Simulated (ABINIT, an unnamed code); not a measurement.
## A GW chain in ABINIT: SrAlSiH (P3m1)

How does a plane-wave GW calculation on SrAlSiH (P3m1) run from the first input to the gap?

Program: ABINIT 10.8.3. Level of theory: LDA and many-body steps on it, plane waves. Results are calculated unless marked as measured.

Most raw output is cut from this account.

### Step 1. Set-up

It takes space group P3m1 (No. 156, trigonal). The conventional cell has a = 4.229 Å, b = 4.229 Å, c = 4.965 Å, α = 90.00°, β = 90.00°, γ = 120.00°. Nearest to Sr lie 3 H at 2.50 Å and 3 Si at 3.29 Å. Nearest to Al lie 1 H at 1.75 Å and 3 Si at 2.49 Å. Si has 3 Al at 2.49 Å and 3 Sr at 3.29 Å and 3 H at 3.30 Å nearest. Nearest to H lie 1 Al at 1.75 Å and 3 Sr at 2.50 Å. Farther neighbours are not listed.

The cell and positions are those that the Materials Project relaxed with its own functionals (PBE, PBE+U or r2SCAN), kept fixed.

### Step 2. Ground state

This step: ABINIT 10.8.3; DFT, LDA, plane waves, norm-conserving pseudopotentials.

The ground-state density comes first.

run.abi

```
acell 3*1.0 Angstrom
rprim 
  4.229390707967 0.000000000008 0.000000000000
  -2.114695353990 3.662759795625 0.000000000000
  0.000000000000 0.000000000000 4.964784000000
ntypat 4
znucl 38 13 14 1
natom 4
typat 1 2 3 4
xred 
  0.000000000000 0.000000000000 0.000185000000
  0.666666666667 0.333333333333 0.460426000000
  0.333333333333 0.666666666667 0.554735000000
  0.666666666667 0.333333333333 0.107654000000
pp_dirpath "pseudos"
pseudos "Sr.upf, Al.upf, Si.upf, H.upf"
ecut 31
ngkpt 6 6 4
nshiftk 1
shiftk 0 0 0
kptopt 1
chksymbreak 0
nband 15
occopt 1
tolvrs 1e-10
nstep 60
prtwf 0
optforces 0
optstress 0
indata_prefix "in"
outdata_prefix "out"
tmpdata_prefix "tmp"
```

The run is started by

```bash
> OMP_NUM_THREADS=1 mpirun -n 4 abinit run.abi > log
```

Elapsed: 15 s, on 4 MPI ranks of Arm Neoverse V2, shared host; peak memory 0.34 GiB; 61 s of CPU time.

Numbers from this step:

```yaml
total_energy: -1130.3769 eV
gap: 0.5333 eV
k_of_the_valence_top: 0, 0, 0.5
k_of_the_conduction_bottom: 0.5, 0, 0
least_direct_gap: 1.231 eV
```

The gap is indirect, with the least direct gap 0.70 eV higher.

### Step 3. Bands along the symmetry lines

The cheap functional maps the bands first; the places of the edges decide which points the dearer methods must see.

run.abi

```
acell 3*1.0 Angstrom
rprim 
  4.229390707967 0.000000000008 0.000000000000
  -2.114695353990 3.662759795625 0.000000000000
  0.000000000000 0.000000000000 4.964784000000
ntypat 4
znucl 38 13 14 1
natom 4
typat 1 2 3 4
xred 
  0.000000000000 0.000000000000 0.000185000000
  0.666666666667 0.333333333333 0.460426000000
  0.333333333333 0.666666666667 0.554735000000
  0.666666666667 0.333333333333 0.107654000000
pp_dirpath "pseudos"
pseudos "Sr.upf, Al.upf, Si.upf, H.upf"
ecut 31
iscf -2
irdden 1
kptopt 0
nkpt 75
kpt 
  0.00000000 0.00000000 0.00000000
  0.06250000 0.00000000 0.00000000
  0.12500000 0.00000000 0.00000000
  0.18750000 0.00000000 0.00000000
  0.25000000 0.00000000 0.00000000
  0.31250000 0.00000000 0.00000000
  0.37500000 0.00000000 0.00000000
  0.43750000 0.00000000 0.00000000
  0.50000000 0.00000000 0.00000000
  0.47916667 0.04166667 0.00000000
  0.45833333 0.08333333 0.00000000
  0.43750000 0.12500000 0.00000000
  0.41666666 0.16666666 0.00000000
  0.39583333 0.20833333 0.00000000
  0.37500000 0.25000000 0.00000000
  0.35416666 0.29166666 0.00000000
  0.33333333 0.33333333 0.00000000
  0.29166666 0.29166666 0.00000000
  0.25000000 0.25000000 0.00000000
  0.20833333 0.20833333 0.00000000
  0.16666666 0.16666666 0.00000000
  0.12500000 0.12500000 0.00000000
  0.08333333 0.08333333 0.00000000
  0.04166667 0.04166667 0.00000000
  0.00000000 0.00000000 0.00000000
  0.00000000 0.00000000 0.06250000
  0.00000000 0.00000000 0.12500000
  0.00000000 0.00000000 0.18750000
  0.00000000 0.00000000 0.25000000
  0.00000000 0.00000000 0.31250000
  0.00000000 0.00000000 0.37500000
  0.00000000 0.00000000 0.43750000
  0.00000000 0.00000000 0.50000000
  0.06250000 0.00000000 0.50000000
  0.12500000 0.00000000 0.50000000
  0.18750000 0.00000000 0.50000000
  0.25000000 0.00000000 0.50000000
  0.31250000 0.00000000 0.50000000
  0.37500000 0.00000000 0.50000000
  0.43750000 0.00000000 0.50000000
  0.50000000 0.00000000 0.50000000
  0.47916667 0.04166667 0.50000000
  0.45833333 0.08333333 0.50000000
  0.43750000 0.12500000 0.50000000
  0.41666666 0.16666666 0.50000000
  0.39583333 0.20833333 0.50000000
  0.37500000 0.25000000 0.50000000
  0.35416666 0.29166666 0.50000000
  0.33333333 0.33333333 0.50000000
  0.29166666 0.29166666 0.50000000
  0.25000000 0.25000000 0.50000000
  0.20833333 0.20833333 0.50000000
  0.16666666 0.16666666 0.50000000
  0.12500000 0.12500000 0.50000000
  0.08333333 0.08333333 0.50000000
  0.04166667 0.04166667 0.50000000
  0.00000000 0.00000000 0.50000000
  0.50000000 0.00000000 0.50000000
  0.50000000 0.00000000 0.43750000
  0.50000000 0.00000000 0.37500000
  0.50000000 0.00000000 0.31250000
  0.50000000 0.00000000 0.25000000
  0.50000000 0.00000000 0.18750000
  0.50000000 0.00000000 0.12500000
  0.50000000 0.00000000 0.06250000
  0.50000000 -0.00000000 0.00000000
  0.33333333 0.33333333 0.50000000
  0.33333333 0.33333333 0.43750000
  0.33333333 0.33333333 0.37500000
  0.33333333 0.33333333 0.31250000
  0.33333333 0.33333333 0.25000000
  0.33333333 0.33333333 0.18750000
  0.33333333 0.33333333 0.12500000
  0.33333333 0.33333333 0.06250000
  0.33333333 0.33333333 0.00000000
istwfk *1
nband 16
nbdbuf 2
tolwfr 1e-08
nstep 40
prtwf 0
prtvol 0
indata_prefix "in"
outdata_prefix "out"
tmpdata_prefix "tmp"
```

Wall time 30 s (4 MPI ranks); peak memory 0.34 GiB; 2 min of CPU time.

This step gave:

* gap: 0.5279 eV
* k of the valence top: 0, 0, 0.5
* k of the conduction bottom: 0.5, 0, 0.125
* least direct gap: 1.231 eV

The gap is 0.528 eV, −0.005 eV from the run before at this level.

The electronic bands at the labelled points (eV, zero at the top of the highest filled band):

```tsv
point	band 6	band 7	band 8	band 9	band 10	band 11	band 12	band 13
Γ	-4.38	-1.45	-0.67	-0.67	1.44	2.92	2.92	4.23
halfway	-4.82	-2.47	-1.14	-1.13	1.19	2.63	3.28	3.32
M	-6.29	-3.15	-1.50	-0.70	0.53	2.07	2.72	3.00
halfway	-6.22	-3.26	-2.37	-0.68	1.02	2.28	3.01	3.96
K	-6.26	-3.63	-2.65	-0.74	0.99	2.62	3.76	4.71
halfway	-4.97	-2.51	-1.87	-1.00	2.08	2.26	2.40	3.95
Γ	-4.38	-1.45	-0.67	-0.67	1.44	2.92	2.92	4.23
halfway	-5.18	-0.71	-0.50	-0.50	1.76	2.14	2.14	3.38
A	-5.91	-0.28	-0.28	0.00	1.72	1.72	1.94	2.65
halfway	-5.42	-2.98	-1.28	-0.97	1.52	3.06	3.13	4.00
L	-5.64	-3.98	-1.82	-1.54	1.29	3.05	4.38	4.70
halfway	-5.78	-3.89	-2.47	-1.38	2.40	2.67	4.56	4.58
H	-6.05	-3.77	-2.93	-1.20	1.96	4.09	4.78	4.86
halfway	-5.33	-3.25	-1.85	-1.03	2.32	3.19	3.25	3.39
A	-5.91	-0.28	-0.28	0.00	1.72	1.72	1.94	2.65
jump to L	-5.64	-3.98	-1.82	-1.54	1.29	3.05	4.38	4.70
halfway	-6.01	-3.53	-1.67	-1.11	0.64	2.67	3.61	4.01
M	-6.29	-3.15	-1.50	-0.70	0.53	2.07	2.72	3.00
jump to H	-6.05	-3.77	-2.93	-1.20	1.96	4.09	4.78	4.86
halfway	-6.17	-3.31	-3.28	-1.00	2.36	2.99	3.51	4.18
K	-6.26	-3.63	-2.65	-0.74	0.99	2.62	3.76	4.71
```

### Step 4. Empty states on the mesh, 3×3×2 mesh, 84 bands

The sums over transitions need many empty states on a uniform mesh; this step solves for them.

run.abi

```
acell 3*1.0 Angstrom
rprim 
  4.229390707967 0.000000000008 0.000000000000
  -2.114695353990 3.662759795625 0.000000000000
  0.000000000000 0.000000000000 4.964784000000
ntypat 4
znucl 38 13 14 1
natom 4
typat 1 2 3 4
xred 
  0.000000000000 0.000000000000 0.000185000000
  0.666666666667 0.333333333333 0.460426000000
  0.333333333333 0.666666666667 0.554735000000
  0.666666666667 0.333333333333 0.107654000000
pp_dirpath "pseudos"
pseudos "Sr.upf, Al.upf, Si.upf, H.upf"
ecut 31
ngkpt 3 3 2
nshiftk 1
shiftk 0 0 0
kptopt 1
chksymbreak 0
iscf -2
irdden 1
istwfk *1
nband 84
nbdbuf 6
tolwfr 1e-09
nstep 60
prtvol 0
indata_prefix "in"
outdata_prefix "out"
tmpdata_prefix "tmp"
```

Run time: 20 s. Hardware: 4 MPI ranks; peak memory 0.3 GiB.

Numbers from this step:

```yaml
gap: 0.8991 eV
k_of_the_valence_top: 0, 0, 0.5
k_of_the_conduction_bottom: 0.3333, 0, 0
least_direct_gap: 1.724 eV
k_points_computed: 6
lowest_point_of_the_top_converged_band_above_the_valence_top: 41.61 eV
```

On this mesh the gap is 0.899 eV. The earlier step found 0.533 eV, so this mesh misses an edge.

### Step 5. Screening, 3×3×2 mesh, 78 bands, screening to 119.7 eV

The RPA dielectric matrix is built and inverted for each q.

This step: RPA screening on LDA, plane waves, norm-conserving pseudopotentials.

run.abi, as its differences from that of step 4:

```diff
@@ -22,10 +22,11 @@
 chksymbreak 0
-iscf -2
-irdden 1
 istwfk *1
-nband 84
-nbdbuf 6
-tolwfr 1e-09
-nstep 60
-prtvol 0
+occopt 1
+irdwfk 1
+optdriver 3
+nband 78
+ecuteps 4.4
+inclvkb 2
+awtr 1
+symchi 1
 indata_prefix "in"
```

Wall time 7 s (4 MPI ranks); peak memory 0.55 GiB; 28 s of CPU time.

Numbers from this step:

```
ε∞ with local fields, on this mesh, along the program's q direction : 21.36
the same without local fields                                       : 24.17
plasma frequency                                                    : 17.96 eV
plane waves in the screening matrix                                 : 225
```

Local fields lower ε∞ by 12 %. On a Γ-centred mesh this coarse the value itself is usually too large, while a short band sum pulls it down.

### Step 6. Self-energy, 3×3×2 mesh, 78 bands, screening to 119.7 eV

The self-energy is evaluated for the states that the input lists, and the levels follow from it, in one-shot runs by the linearised quasiparticle equation.

This step: G0W0 on LDA, plane waves, norm-conserving pseudopotentials.

run.abi, as its differences from that of step 5:

```diff
@@ -25,8 +25,19 @@
 irdwfk 1
-optdriver 3
+optdriver 4
 nband 78
+gwcalctyp 0
+ecutsigx 31
+symsigma 1
+nkptgw 3
+kptgw 
+  0.0000000000 0.0000000000 0.5000000000
+  0.3333333333 0.0000000000 0.0000000000
+  0.0000000000 0.0000000000 0.0000000000
+bdgw 
+  7 11
+  8 11
+  8 12
 ecuteps 4.4
-inclvkb 2
-awtr 1
-symchi 1
+irdscr 1
+ppmodel 1
 indata_prefix "in"
```

Wall time 7.2 s (4 MPI ranks); peak memory 0.53 GiB.

Numbers from this step:

```yaml
g0w0_gap_on_the_points_computed: 1.435 eV
starting_gap_on_the_mesh: 0.8991 eV
k_of_the_valence_top: 0, 0, 0.5
k_of_the_conduction_bottom: 0.3333, 0, 0
z_at_the_valence_top: 0.761
z_at_the_conduction_bottom: 0.773
least_direct_g0w0_gap_on_the_computed_points: 2.291 eV
```

The gap on the mesh goes from 0.90 eV to 1.44 eV, a correction of +0.54 eV. The start differs from the 0.53 eV found before because the two sample other k points.

Limits: finite bands, cutoff and mesh; no spin-orbit coupling; coarse k mesh. v1 is the top filled band, c1 the lowest empty one. Levels before and after the correction, in eV, zero at the valence-band top of each column:

```tsv
	conduction bottom	valence top
Kohn-Sham	0.90	0.00
G0W0	1.44	0.00
```

```tsv
	level	energy (eV)
Kohn-Sham	(0 0 0.5) v3-v2	-0.284
Kohn-Sham	(0 0 0.5) v1	0.000
Kohn-Sham	(0 0 0.5) c1-c2	1.724
Kohn-Sham	(0.333 0 0) v2	-1.330
Kohn-Sham	(0.333 0 0) v1	-0.939
Kohn-Sham	(0.333 0 0) c1	0.899
Kohn-Sham	(0.333 0 0) c2	2.198
G0W0	(0 0 0.5) v3-v2	-0.359
G0W0	(0 0 0.5) v1	0.000
G0W0	(0 0 0.5) c1-c2	2.443
G0W0	(0.333 0 0) v2	-1.416
G0W0	(0.333 0 0) v1	-0.856
G0W0	(0.333 0 0) c1	1.435
G0W0	(0.333 0 0) c2	2.754
```

### Step 7. Where the time went

Times are wall times on 4 MPI ranks of Arm Neoverse V2, shared host, good to a factor of about two.

```tsv
step	time	share	memory (GiB)
ground state	15 s	19 %	0.34
bands along the symmetry lines	30 s	38 %	0.34
empty states on the mesh	20 s	25 %	0.3
screening	7 s	9 %	0.55
self-energy	7.2 s	9 %	0.53
```

### Step 8. Results

```
LDA gap                              : 0.53 eV, indirect
G0W0 gap on the mesh                 : 1.44 eV
G0W0 gap over the zone (rigid shift) : 1.06 eV
GW settings                          : 3×3×2 mesh, 78 bands, screening to 119.7 eV, Godby-Needs plasmon pole
known limits                         : not at the basis limit; no spin-orbit coupling; coarse k mesh
```

**Reading.** G0W0 moves the gap on the mesh from 0.90 eV to 1.44 eV (+0.54 eV), with Z of 0.76 and 0.77 at the edges. The mesh misses the band edges by 0.37 eV in all; a rigid shift gives 1.06 eV for the zone. Local fields lower the RPA ε∞ on this mesh from 24.17 to 21.36; a Γ-centred mesh this coarse tends to raise both, most where the direct gap is narrow, while a short band sum lowers them. Only 3 of the mesh's irreducible points were corrected, so a valley elsewhere could overtake. Bands and cutoff are finite, so the gap is not at the basis limit. The miss can reach some tenths of an eV and take either sign; the mesh is an error of its own. In the G0W0 run levels were corrected at 3 k points alone, so a gap called «on the mesh» is the least over those, and an edge elsewhere would be missed. A denser mesh or path gives a starting gap of 0.53 eV: the GW mesh misses a band edge, so its gaps are not the fundamental one. The 3×3×2 mesh is coarse for this cell, which bears on the long-range parts of exchange and screening. The many-body steps are scalar-relativistic: spin-orbit coupling is not in them.

[Paths, hosts, dates, memory and timing lines, banners, echoed tables and standing remarks are left out of the program output.]

[Logs are printed without paths, hosts, clocks, repeated set-up lines and the standing remarks that a program may print on its own settings, such as how far it seeks lower states.]

[Runs of the session that timed out or met a known fault of the program may be left out.]

[Hosts, paths, dates, database ids (printed as entryN), source tags and the programs' standing remarks are cut or masked in the printed files.]

[G0W0 gaps are taken among the corrected bands and points alone; a level outside them can change the order at an edge.]

[Where the unnamed code stands beside ABINIT at settings called matched, ABINIT's density can come from a denser mesh and the files from another edition; pairs whose starting gaps differed by over 0.03 eV were left out, so agreement reads better than it is.]
